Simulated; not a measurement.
# KF (Carobbiite, Fm-3m): a volume series of phonon spectra, part 3 of 5

Wanted: mode Grüneisen parameters of KF (Carobbiite) and a free-energy fit over volumes.

Experimental results on record:
- volume expansion coefficient 104.4 1e-6/K and heat capacity C_P per formula unit 49 J/mol/K near room temperature (given in “High-Throughput Prediction of Finite-Temperature Properties using the Quasi-Harmonic Approximation”, 2016, arXiv:1603.06924)
- volume expansion coefficient 95.1 1e-6/K near room temperature (given in “Descriptors for thermal expansion in solids”, 2017, arXiv:1701.03966)

DFT LDA, scalar-relativistic, plane waves, PAW.

So far. Step 2 (A first coarse run): The start is under -3.5 GPa at this level and looks like an insulator or semiconductor on this mesh. Step 5 (Relaxing to small residual forces and stress): The residual pressure is 3.7e-5 GPa, small enough for phonons.

### Step 6. Lattice dynamics at this volume, V/V0 1

Phonons at this volume give one point of F(V, T); meshes stay fixed along the series.

input.yaml

```yaml
crystal:
  lattice:
    - [0.0, 2.5810700733, 2.5810700733]
    - [2.5810700733, 0.0, 2.5810700733]
    - [2.5810700733, 2.5810700733, 0.0]
  atoms:
    - { symbol: K, position: [0.0, 0.0, 0.0] }
    - { symbol: F, position: [0.5, 0.5, 0.5] }
kpoints:
  mp_grid: { grid: [8, 8, 8] }
hamiltonian:
  xc: lda
scf:
  occupations: { method: fixed }
output:
  eigenvalues: true
phonons:
  method: dfpt
  dielectric: true
  rigid_motions: translations
  qmesh: [4, 4, 4]
  temperatures: { t_max: 1000, t_step: 50 }
  qpath:
    path:
      - [[0.0, 0.0, 0.0], [0.5, 0.0, 0.5], [0.625, 0.25, 0.625]]
      - [[0.375, 0.375, 0.75], [0.0, 0.0, 0.0], [0.5, 0.5, 0.5], [0.5, 0.25, 0.75], [0.5, 0.0, 0.5]]
    npoints: 10
```

On the command line:

```console
> dft run input.yaml --threads 4 --pin off --max-ram 16384MiB --backend cpu --events-out ev --progress --plain --runs-dir out
```

Numbers of over 12 decimals in the logs are rounded to 6 here.

The program printed:

```text
[...]
Crystal: 2 atoms, lattice volume = 34.390 Å³
Basis set: ecut = 420 eV, 645 PW (Γ), exchange–correlation on 50×50×50 points (8 copies of the dense FFT grid, shifted against one another)
Bands: 12, of which v1, the nominal top of the filled ones, is band 8 counted from 1 (7 counted from 0)
Symmetry: 48 space group operations
k-points: 59 of 512 (irreducible under 8 space group operations, time reversal used)
[...]
SCF iter   1: F=—  HF=-2292.800285 eV  |F-HF|=—  |Δ(HF+E_count)|=         —  Δρ=1.63e-2  dr2=6.75e-2  ethr=1.77e-3  ⟨swp⟩=4.4  Hψ=3853  notcnv=0  defer=95
[...]
SCF iter   8: F=-2292.778776 eV  HF=-2292.778776 eV  |F-HF|=8.19e-12  |Δ(HF+E_count)|=  2.58e-10  Δρ=2.28e-7  dr2=1.07e-11  ethr=1.00e-12  ⟨swp⟩=7.1  Hψ=4040  notcnv=0
SCF 1 converged in 8 iterations: F = -2292.778776 eV  dr2 = 1.07e-11
[...]
DFPT response loops at Γ: preconditioner auto → none (the input reference at scf.mixing.eps_inf says where Resta's filter doesn't serve); β = 0.50; Broyden in place of MSR1
NSCF: frozen V_eff on 29 k-points
[...]
SCF converged after 8 iterations
Free energy (F): -2292.778776 eV
[...]
Internal energy: -2292.778776 eV  (E = F + TS)
E sigma→0 (E₀):  -2292.778776 eV
Fermi energy:    1.777622 eV
[...]
--- Band table (eV; the first three rows and the last of 59) ---
  k-point 0: bands = [... 4 lower, -6.9731, 1.7776, 1.7776, 1.7776, 8.1453, 12.5742, 12.5742, 12.5742]
  k-point 1: bands = [... 4 lower, -6.9797, 1.6027, 1.7057, 1.7057, 8.6269, 12.2863, 12.8116, 12.8116]
  k-point 2: bands = [... 4 lower, -6.9953, 1.2384, 1.5381, 1.5381, 9.7873, 11.9370, 13.4091, 13.4091]
  k-point 58: bands = [... 4 lower, -7.0773, 1.2619, 1.6593, 1.6593, 11.5728, 11.5728, 13.4416, 15.7623]
--- Phonons (Γ-DFPT): 2 representative perturbations + reference, on 59 of 512 k-points (Σ response iterations 6) ---
  k mesh reduced under 8 symmetry operations, with k and −k counted as one. Each operation leaves every solved perturbation unchanged. A smaller set is not considered because the run solves the response to a homogeneous field
  ASR residual: 2.015e-4 → 0.000e0 eV/Å²; symmetrization residual: 1.340e-6 eV/Å²
  ASR residual per site (eV/Å²): 5.75e-5 2.02e-4
  Γ frequencies (cm⁻¹): 0.00 0.00 0.00 210.60 210.60 210.60
  ε∞ (high-frequency dielectric tensor):
        2.097353    -0.000000    -0.000000
        0.000000     2.097353    -0.000000
       -0.000000     0.000000     2.097353
  ε⁰ (static dielectric tensor: ions relaxed, cell fixed):
        5.432972    -0.000000    -0.000000
        0.000000     5.432972    -0.000000
       -0.000000     0.000000     5.432972
  ε⁰ − ε∞ (ionic part):
        3.335619    -0.000000    -0.000000
       -0.000000     3.335619     0.000000
       -0.000000     0.000000     3.335619
  softest optical mode at Γ: 210.60 cm⁻¹; the repairs (sum rule, projections) moved no ω² at Γ by more than (1.73 cm⁻¹)²
  Born effective charges Z* (e; rows j = field, columns β = displacement):
    site 0:
         1.14979    0.00000   -0.00000
        -0.00000    1.14979   -0.00000
        -0.00000   -0.00000    1.14979
    site 1:
        -1.14979   -0.00000    0.00000
         0.00000   -1.14979    0.00000
         0.00000    0.00000   -1.14979
  Z* charge neutrality: 3.357e-7 e pre-enforcement
  k-mesh period / interband length: 29.2 Å / 0.88 Å = 33.31 at k = (0.0000, 0.0000, 0.0000), direct gap 6.368 eV — 14 or more, which is no proof of convergence
  optical modes at Γ without the LO–TO term, one row a degenerate level:
      ω (cm⁻¹)  modes    IR ((D/Å)²/amu)
        210.60      3             7.1564
  optical modes at Γ + LO–TO along q̂ = [1.0000, 0.0000, 0.0000]:
      ω (cm⁻¹)  modes    IR ((D/Å)²/amu)
        210.60      2             4.7709
        338.96      1             2.3855
  optical modes at Γ + LO–TO along q̂ = [0.0000, 1.0000, 0.0000]:
      ω (cm⁻¹)  modes    IR ((D/Å)²/amu)
        210.60      2             4.7709
        338.96      1             2.3855
  optical modes at Γ + LO–TO along q̂ = [0.0000, 0.0000, 1.0000]:
      ω (cm⁻¹)  modes    IR ((D/Å)²/amu)
        210.60      2             4.7709
        338.96      1             2.3855
--- Phonons (arbitrary-q DFPT): 8 irreducible q on the 4×4×4 mesh ---
  q = [0.0000, 0.0000, 0.0000] (star 1, of the zone-centre solve; hermiticity 1.29e-6, symmetrization 3.73e-14): 0.00 0.00 0.00 210.60 210.60 210.60
  q = [0.0000, 0.0000, 0.2500] (star 8, 2 solved perturbations on 288 of 512 k-point pairs; hermiticity 3.63e-7, symmetrization 3.63e-13): 86.16 86.16 127.26 204.47 204.47 317.83
[...]
q = [0.0000, 0.2500, 0.2500] (star 6, 4 solved perturbations in 528 linear systems a pass and spin channel, the states on 164 of 512 k-point pairs; hermiticity 6.02e-7, symmetrization 1.44e-13): 62.67 62.67 160.89 214.70 214.70 277.54
[...]
sum rule: each row above includes the acoustic sum rule's correction from the zone centre's row sums; it moved no ω² by more than (1.70 cm⁻¹)²
  mesh force constants: q→R imaginary residual 3.98e-18; ASR residual 2.015e-4 → 0.000e0 eV/Å²; symmetrization residual 3.553e-15 eV/Å²
  interpolated dispersion: 63 rows × 6 modes
  density of states and harmonic sums: on the 24×24×24 q-mesh, interpolated from the force constants of a 4×4×4 supercell (with the dipole–dipole term)
  largest difference from the sums on the solved wave vectors: F 1.16e-2 eV, S 1.56e-5 and C_V 4.00e-6 eV/K
  zero-point energy: 0.066113 eV/cell   skipped modes (ω ≤ 0): 3   left out of the sums: 3.62e-5 of the cell's modes: C_V's classical limit lies that fraction below 3 k_B per atom; for a crystal, a wire or a layer, F and S can be off by more, and a phonons.interpolated_qmesh denser along its periods is the remedy for the sampling
```

The job ended after 37 s (4 threads of Arm Neoverse V2, shared host; peak memory 0.76 GiB).

Numbers from this step:

| Item | Value |
| --- | --- |
| Γ frequencies | 0, 0, 0, 210.6, 210.6, 210.6 cm⁻¹ (negative: imaginary) |
| lowest frequency on the path | 0 cm⁻¹ |
| zero-point energy | 0.06611 eV/cell |
| point group | m-3m |
| highest frequency | 339 cm⁻¹ |
| Debye temperature from the second moment | 348 K |

LO-TO term included. The phonon branches at the labelled points (cm⁻¹):

| point | branch 1 | branch 2 | branch 3 | branch 4 | branch 5 | branch 6 |
| --- | --- | --- | --- | --- | --- | --- |
| Γ | 0 | 0 | 0 | 211 | 211 | 339 |
| halfway | 63 | 63 | 161 | 215 | 215 | 278 |
| X | 87 | 87 | 170 | 218 | 218 | 228 |
| halfway | 94 | 109 | 166 | 215 | 222 | 227 |
| U | 111 | 151 | 152 | 208 | 225 | 230 |
| jump to K | 111 | 151 | 152 | 208 | 225 | 230 |
| halfway | 79 | 112 | 150 | 195 | 218 | 297 |
| Γ | 0 | 0 | 0 | 211 | 211 | 339 |
| halfway | 86 | 86 | 127 | 204 | 204 | 318 |
| L | 129 | 129 | 193 | 193 | 210 | 275 |
| halfway | 127 | 137 | 179 | 202 | 215 | 251 |
| W | 136 | 136 | 152 | 215 | 223 | 223 |
| halfway | 104 | 121 | 161 | 218 | 220 | 226 |
| X | 87 | 87 | 170 | 218 | 218 | 228 |

The phonon branches as a text plot (rows in cm⁻¹):

```
    332 |***                        ********
    318 |   *                    ***        *
    304 |    **                 *            **
    290 |                                      *
    275 |      *               *                ****
    261 |       *            **                     **
    247 |                   *                         **
    233 |        ***********                            *     ***
    219 |  **************************                ************
    205 |**              ***     ************** *********
    191 |        ***        *****              *******
    177 |       *   **     * ***              *       **        *
    162 |      *      ****                              *    ***
    148 |                **     *            *           ****
    134 |    **            ****             *    *************
    120 |               *  **  * *             **    **     *
    106 |   *          ****  ** *          * **              **
     92 |           ****       * ***        *                 ***
     78 |  *    ****            * **      **
     64 |      *                 *  *
     49 |    **                   ***    **
     35 | ***                       **   *
     21 | *                          *  *
      7 |*                            **
         Γ           X  U|K            Γ         L        W     X
```

Tetrahedra on 24 24 24, mean over bins of 5 cm⁻¹. The phonon density of states by wavenumber; read off at these points:

| wavenumber (cm⁻¹) | phonon density of states (1/cm⁻¹/cell) |
| --- | --- |
| 2 | 1.0e-5 |
| 18 | 3.5e-4 |
| 32 | 0.00135 |
| 52 | 0.00404 |
| 68 | 0.00767 |
| 82 | 0.0141 |
| 98 | 0.0228 |
| 112 | 0.0285 |
| 128 | 0.0464 |
| 132 | 0.0379 |
| 148 | 0.00887 |
| 162 | 0.0205 |
| 172 | 0.0384 |
| 178 | 0.0267 |
| 192 | 0.0164 |
| 208 | 0.0677 |
| 212 | 0.0956 |
| 228 | 0.0233 |
| 242 | 0.0135 |
| 258 | 0.0116 |
| 272 | 0.0110 |
| 288 | 0.00696 |
| 308 | 0.00468 |
| 322 | 0.00318 |
| 338 | 6.6e-4 |

Harmonic. Thermo, by row:

| T (K) | F_vib (meV/atom) | S (J/mol-atom/K) | C_V (J/mol-atom/K) |
| --- | --- | --- | --- |
| 0 | 33.06 | 0 | 0 |
| 50 | 32.74 | 2.295 | 5.683 |
| 100 | 29.79 | 9.353 | 14.93 |
| 150 | 23.08 | 16.38 | 19.45 |
| 200 | 13.01 | 22.3 | 21.58 |
| 250 | 0.14 | 27.25 | 22.7 |
| 300 | -15.1 | 31.45 | 23.35 |
| 350 | -32.36 | 35.08 | 23.75 |
| 400 | -51.39 | 38.27 | 24.02 |
| 450 | -71.97 | 41.12 | 24.21 |
| 500 | -93.95 | 43.67 | 24.35 |
| 550 | -117.2 | 46 | 24.45 |
| 600 | -141.6 | 48.13 | 24.53 |
| 650 | -167.1 | 50.1 | 24.59 |
| 700 | -193.5 | 51.92 | 24.64 |
| 750 | -220.8 | 53.62 | 24.68 |
| 800 | -249.1 | 55.22 | 24.71 |
| 850 | -278.1 | 56.71 | 24.73 |
| 900 | -307.8 | 58.13 | 24.76 |
| 950 | -338.3 | 59.47 | 24.78 |
| 1000 | -369.4 | 60.74 | 24.79 |

The modes has structure finer than the step of the table below, so its rows give means over 20 cm⁻¹, whole bins alone (the curve runs from -10 to 358 cm⁻¹). Peaks (cm⁻¹: height): F 214.6: 0.0647; K 128.9: 0.0393, 172.9: 0.026, 214.6: 0.0291.

Phonopy on the run's constants, 19x19x19 mesh, Gaussian sigma 2.6 cm⁻¹. Table of modes by wavenumber; means over each step; values in 1/cm⁻¹/cell:

| wavenumber (cm⁻¹) | F | K |
| --- | --- | --- |
| 0 | 7.7e-6 | 1.5e-5 |
| 20 | 1.7e-4 | 3.6e-4 |
| 40 | 7.2e-4 | 0.00155 |
| 60 | 0.00180 | 0.00405 |
| 80 | 0.00403 | 0.00951 |
| 100 | 0.00625 | 0.0172 |
| 120 | 0.00597 | 0.0297 |
| 140 | 0.00349 | 0.0218 |
| 160 | 0.00441 | 0.0141 |
| 180 | 0.00667 | 0.0169 |
| 200 | 0.0364 | 0.0105 |
| 220 | 0.0422 | 0.0180 |
| 240 | 0.0134 | 0.00129 |
| 260 | 0.0103 | 0.00106 |
| 280 | 0.00728 | 0.00147 |
| 300 | 0.00406 | 0.00137 |
| 320 | 0.00240 | 0.00101 |
| 340 | 4.9e-4 | 2.3e-4 |

Born charge (rows field, columns displacement) (e), principal values of the symmetric part by kind of site:

| atom | atoms with these values | low | middle | high | mean |
| --- | --- | --- | --- | --- | --- |
| K1 | 1 | 1.15 | 1.15 | 1.15 | 1.15 |
| F2 | 1 | -1.15 | -1.15 | -1.15 | -1.15 |

In full for F2:

```
-1.15  0.00  0.00
 0.00 -1.15  0.00
 0.00  0.00 -1.15
```

ε∞:

```
2.10 0.00 0.00
0.00 2.10 0.00
0.00 0.00 2.10
```

No LO-TO term. Modes at Γ, with each element's share of the kinetic energy:

| mode | frequency (cm⁻¹) | symmetry | K % | F % |
| --- | --- | --- | --- | --- |
| 1 | 0.0 | T1u | 67 | 33 |
| 2 | 0.0 | T1u | 67 | 33 |
| 3 | 0.0 | T1u | 67 | 33 |
| 4 | 210.6 | T1u | 33 | 67 |
| 5 | 210.6 | T1u | 33 | 67 |
| 6 | 210.6 | T1u | 33 | 67 |

Displacements in mode 5 (210.6 cm⁻¹), the largest set to 1:
```
K1  -0.49  0.00  0.00
F2   1.00  0.00  0.00
```

No mode is imaginary beyond numerical noise at the solved wavevectors.

### Step 7. A cell at another volume, V/V0 1.015

Symmetry fixes every atom, so a single point at the scaled cell gives the energy and pressure of this member.

The cell differs from the one that the last finished run ended in (a 3.650 → 3.668 Å, b 3.650 → 3.668 Å, c 3.650 → 3.668 Å).

input.yaml, the sections that differ from step 6:

```yaml
crystal:
  lattice:
    - [0.0, 2.5939114293, 2.5939114293]
    - [2.5939114293, 0.0, 2.5939114293]
    - [2.5939114293, 2.5939114293, 0.0]
  atoms:
    - { symbol: K, position: [0.0, 0.0, 0.0] }
    - { symbol: F, position: [0.5, 0.5, 0.5] }
output:
  forces: true
  stress: true
  eigenvalues: true
# kpoints, hamiltonian, scf: as in step 6
# phonons: removed
```

The program printed:

```text
[...]
Crystal: 2 atoms, lattice volume = 34.906 Å³
Basis set: ecut = 420 eV, 701 PW (Γ)
Bands: 12, of which v1, the nominal top of the filled ones, is band 8 counted from 1 (7 counted from 0)
Symmetry: 48 space group operations
[...]
k-points: 29 of 512
[...]
SCF iter   1: F=—  HF=-2292.799087 eV  |F-HF|=—  |Δ(HF+E_count)|=         —  Δρ=1.61e-2  dr2=6.78e-2  ethr=1.77e-3  ⟨swp⟩=4.2  Hψ=1878  notcnv=0  defer=49
[...]
SCF iter   6: F=-2292.777630 eV  HF=-2292.777630 eV  |F-HF|=2.06e-8  |Δ(HF+E_count)|=   1.15e-8  Δρ=1.06e-5  dr2=2.41e-8  ethr=6.25e-10  ⟨swp⟩=6.0  Hψ=1813  notcnv=0
SCF 1 converged in 6 iterations: F = -2292.777630 eV  dr2 = 2.41e-8
[...]
SCF converged after 6 iterations
Free energy (F): -2292.777630 eV
[...]
Internal energy: -2292.777630 eV  (E = F + TS)
E sigma→0 (E₀):  -2292.777630 eV
Fermi energy:    1.658991 eV
[...]
--- Stress (GPa, compression-positive) ---
       -0.627735       0.000000       0.000000
       -0.000000      -0.627735      -0.000000
       -0.000000      -0.000000      -0.627735
  P = ⅓ Tr σ = -0.6277 GPa (-6.277 kbar)
--- Band table (eV; the first three rows and the last of 29) ---
  k-point 0: bands = [... 4 lower, -7.1399, 1.6590, 1.6590, 1.6590, 7.9428, 12.4199, 12.4199, 12.4199]
  k-point 1: bands = [... 4 lower, -7.1464, 1.4885, 1.5907, 1.5907, 8.4185, 12.1326, 12.6537, 12.6537]
  k-point 2: bands = [... 4 lower, -7.1618, 1.1319, 1.4290, 1.4290, 9.5697, 11.7758, 13.2408, 13.2408]
  k-point 28: bands = [... 4 lower, -7.2426, 1.1587, 1.5332, 1.5332, 11.4076, 11.4076, 13.2367, 15.5358]
```

Wall time 0.32 s (4 threads); peak memory 0.25 GiB.

This step gave:

- pressure: -0.6277 GPa
- gap on the k-mesh: 6.284 eV
- volume per atom: 17.45 Å³

At this level the gap is 6.28 eV on the k-mesh of the self-consistent run, which can miss the band edges.

### Step 8. Lattice dynamics at this volume, V/V0 1.015

Phonons at this volume give one point of F(V, T); meshes stay fixed along the series.

input.yaml, the sections that differ from step 7:

```yaml
output:
  eigenvalues: true
phonons:
  method: dfpt
  dielectric: true
  rigid_motions: translations
  qmesh: [4, 4, 4]
  temperatures: { t_max: 1000, t_step: 50 }
  qpath:
    path:
      - [[0.0, 0.0, 0.0], [0.5, 0.0, 0.5], [0.625, 0.25, 0.625]]
      - [[0.375, 0.375, 0.75], [0.0, 0.0, 0.0], [0.5, 0.5, 0.5], [0.5, 0.25, 0.75], [0.5, 0.0, 0.5]]
    npoints: 10
# crystal, kpoints, hamiltonian, scf: as in step 7
```

The program printed:

```text
[...]
Crystal: 2 atoms, lattice volume = 34.906 Å³
Basis set: ecut = 420 eV, 701 PW (Γ), exchange–correlation on 50×50×50 points (8 copies of the dense FFT grid, shifted against one another)
Bands: 12, of which v1, the nominal top of the filled ones, is band 8 counted from 1 (7 counted from 0)
Symmetry: 48 space group operations
k-points: 59 of 512 (irreducible under 8 space group operations, time reversal used)
[...]
optical modes at Γ + LO–TO along q̂ = [0.0000, 1.0000, 0.0000]:
      ω (cm⁻¹)  modes    IR ((D/Å)²/amu)
        202.95      2             4.7517
        332.82      1             2.3759
  optical modes at Γ + LO–TO along q̂ = [0.0000, 0.0000, 1.0000]:
      ω (cm⁻¹)  modes    IR ((D/Å)²/amu)
        202.95      2             4.7517
        332.82      1             2.3759
--- Phonons (arbitrary-q DFPT): 8 irreducible q on the 4×4×4 mesh ---
[...]
interpolated dispersion: 63 rows × 6 modes
[...]
[key lines of the parts left out:]
SCF converged after 8 iterations
Free energy (F): -2292.777629 eV
Fermi energy:    1.659179 eV
```

Wall time 39 s (4 threads); peak memory 0.73 GiB.

LO-TO term included. Phonon branches along the path, in cm⁻¹:

| point | branch 1 | branch 2 | branch 3 | branch 4 | branch 5 | branch 6 |
| --- | --- | --- | --- | --- | --- | --- |
| Γ | 0 | 0 | 0 | 203 | 203 | 333 |
| halfway | 64 | 64 | 155 | 207 | 207 | 274 |
| X | 89 | 89 | 171 | 210 | 210 | 219 |
| halfway | 95 | 110 | 166 | 207 | 214 | 219 |
| U | 110 | 150 | 153 | 200 | 217 | 223 |
| jump to K | 110 | 150 | 153 | 200 | 217 | 223 |
| halfway | 80 | 108 | 146 | 189 | 210 | 292 |
| Γ | 0 | 0 | 0 | 203 | 203 | 333 |
| halfway | 83 | 83 | 125 | 197 | 197 | 312 |
| L | 125 | 125 | 187 | 187 | 206 | 270 |
| halfway | 124 | 135 | 177 | 194 | 208 | 245 |
| W | 137 | 137 | 147 | 209 | 215 | 215 |
| halfway | 105 | 120 | 162 | 211 | 212 | 218 |
| X | 89 | 89 | 171 | 210 | 210 | 219 |

The phonon branches as a text plot (rows in cm⁻¹):

```
    326 |***                        ********
    312 |   *                    ***        *
    298 |    **                 *            **
    284 |                                      *
    270 |      *               *                ****
    257 |       *            **                     **
    243 |                   *                         **
    229 |        *        **                            *
    215 |         ****************                     **********
    201 |*********     *****      ************  **********
    187 |        ***        ******            ********
    173 |       *   ***    * **               *       **       **
    159 |      *       ****    *                        *   ***
    146 |                ***    *            *           ***
    132 |    **         *   ***                   ************
    118 |                  * *** *          *  ********     **
    104 |   *          ****     *          *  *               *
     90 |         ******       * ***        **                 **
     76 |  *    **              * **      *
     62 |      *                 *  *      *
     49 |   ***                   ***    **
     35 | **                        **   *
     21 | *                          *  *
      7 |*                            **
         Γ           X  U|K            Γ         L        W     X
```

No mode is imaginary beyond numerical noise at the solved wavevectors. The highest zone-centre mode (no LO–TO term) moved by -3.6 % for a volume change of +1.5 %.

### Step 9. A cell at another volume, V/V0 0.985

Symmetry fixes every atom, so a single point at the scaled cell gives the energy and pressure of this member.

The cell differs from the one that the last finished run ended in (a 3.668 → 3.632 Å, b 3.668 → 3.632 Å, c 3.668 → 3.632 Å).

input.yaml, the sections that differ from step 8:

```yaml
crystal:
  lattice:
    - [0.0, 2.568099653, 2.568099653]
    - [2.568099653, 0.0, 2.568099653]
    - [2.568099653, 2.568099653, 0.0]
  atoms:
    - { symbol: K, position: [0.0, 0.0, 0.0] }
    - { symbol: F, position: [0.5, 0.5, 0.5] }
output:
  forces: true
  stress: true
  eigenvalues: true
# kpoints, hamiltonian, scf: as in step 8
# phonons: removed
```

The program printed:

```text
[...]
Crystal: 2 atoms, lattice volume = 33.874 Å³
Basis set: ecut = 420 eV, 645 PW (Γ)
Bands: 12, of which v1, the nominal top of the filled ones, is band 8 counted from 1 (7 counted from 0)
Symmetry: 48 space group operations
[...]
k-points: 29 of 512
[...]
--- Band table (eV; the first three rows and the last of 29) ---
  k-point 0: bands = [... 4 lower, -6.8018, 1.8987, 1.8987, 1.8987, 8.3550, 12.7326, 12.7326, 12.7326]
  k-point 1: bands = [... 4 lower, -6.8085, 1.7205, 1.8246, 1.8246, 8.8426, 12.4442, 12.9738, 12.9738]
  k-point 2: bands = [... 4 lower, -6.8243, 1.3490, 1.6508, 1.6508, 10.0121, 12.1031, 13.5819, 13.5819]
  k-point 28: bands = [... 4 lower, -6.9074, 1.3685, 1.7901, 1.7901, 11.7425, 11.7425, 13.6524, 15.9943]
[key lines of the parts left out:]
SCF converged after 6 iterations
Free energy (F): -2292.777649 eV
Fermi energy:    1.898696 eV
P = ⅓ Tr σ = 0.6853 GPa (6.853 kbar)
```

The job ended after 0.31 s (4 threads; peak memory 0.26 GiB; 0.74 s of CPU time).

The run ends at a pressure of 0.69 GPa.

[end of part 3 of 5]

[Logs are printed without paths, hosts, clocks, repeated set-up lines and the standing remarks that a program may print on its own settings, such as how far it seeks lower states.]

[Hosts, paths, dates, database ids (printed as entryN), source tags and the programs' standing remarks are cut or masked in the printed files.]

[A step with changed settings may run another functional than the one named; its input shows which.]

[Of the runs on displaced cells, only some may be shown.]
